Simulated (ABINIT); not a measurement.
SnO2 (Cassiterite), treated twice.

The structure is tetragonal, space group P4_2/mnm (No. 136). Conventional cell: a = 4.738 Å, b = 4.738 Å, c = 3.187 Å, α = 90.00°, β = 90.00°, γ = 90.00°. Nearest to Sn lie 6 O at 2.05 to 2.06 Å. Nearest to O lie 3 Sn at 2.05 to 2.06 Å. Farther neighbours and most contacts between anions are not listed.

```cif
data_structure
_symmetry_space_group_name_H-M 'P 1'
_symmetry_Int_Tables_number 1
_cell_length_a 4.7380
_cell_length_b 4.7380
_cell_length_c 3.1865
_cell_angle_alpha 90.000
_cell_angle_beta 90.000
_cell_angle_gamma 90.000
_cell_volume 71.53
loop_
_atom_site_label
_atom_site_type_symbol
_atom_site_fract_x
_atom_site_fract_y
_atom_site_fract_z
_atom_site_occupancy
Sn1 Sn 0.00000 0.00000 0.00000 1
Sn2 Sn 0.50000 0.50000 0.50000 1
O3 O 0.30710 0.30710 0.00000 1
O4 O 0.19290 0.80710 0.50000 1
O5 O 0.69290 0.69290 0.00000 1
O6 O 0.80710 0.19290 0.50000 1
```

The cell and positions come from the Crystallography Open Database and are kept as given unless a step says otherwise.

The first (ABINIT, G0W0 on PBE, norm-conserving files, 2×2×4 mesh, 63 bands, screening to 87.1 eV, Godby-Needs plasmon pole) moved the gap on the mesh from 1.28 eV to 2.88 eV.

What gap does the second give (ABINIT, QSGW on PBE, norm-conserving files, 2×2×4 mesh, 63 bands, screening to 87.1 eV, Godby-Needs plasmon pole, carried to self-consistency)?

3.73 eV, that is +0.84 eV from the first. Updating levels and orbitals weakens the screening, and without vertex terms the gap overshoots.

The 2×2×4 mesh is coarse for this cell, which bears on the long-range parts of exchange and screening.

In the updated screening the q = 0 part is built from Kohn-Sham bands under a rigid shift, the other q from the quasiparticle levels.

Measured cost of this study's runs, whether or not they are used above (ABINIT, PBE, SnO2, 6 atoms, cutoff 42 Ha), all on 8 MPI ranks of Arm Neoverse V1, shared host:

| run | k-mesh | bands | screening cutoff | frequencies | runs | wall time |
| --- | --- | --- | --- | --- | --- | --- |
| SCF | 4×4×6 | – | – | – | 1 | 38 s |
| states at fixed density | 2×2×4 | 69 | – | – | 1 | 22 s |
| screening | 2×2×4 | 63 | 3.2 Ha | plasmon pole | 1 | 15 s |
| G0W0 self-energy | 2×2×4 | 63 | 3.2 Ha | plasmon pole | 1 | 3.5 s |
| QSGW self-energy, one cycle | 2×2×4 | 63 | 3.2 Ha | plasmon pole | 5 | 34 to 35 s each |
| screening, one cycle | 2×2×4 | 63 | 3.2 Ha | plasmon pole | 8 | 8.4 to 9.7 s each |

Each time is that of one step. Some steps read the files of earlier runs, which need not all be listed here.

[Paths, hosts, dates, memory and timing lines, banners, echoed tables and standing remarks are left out of the program output.]

[Logs are printed without paths, hosts, clocks, repeated set-up lines and the standing remarks that a program may print on its own settings, such as how far it seeks lower states.]

[Runs of the session that timed out or met a known fault of the program may be left out.]

[Hosts, paths, dates, database ids (printed as entryN), source tags and the programs' standing remarks are cut or masked in the printed files.]

[G0W0 gaps are taken among the corrected bands and points alone; a level outside them can change the order at an edge.]

[Where the unnamed code stands beside ABINIT at settings called matched, ABINIT's density can come from a denser mesh and the files from another edition; pairs whose starting gaps differed by over 0.03 eV were left out, so agreement reads better than it is.]
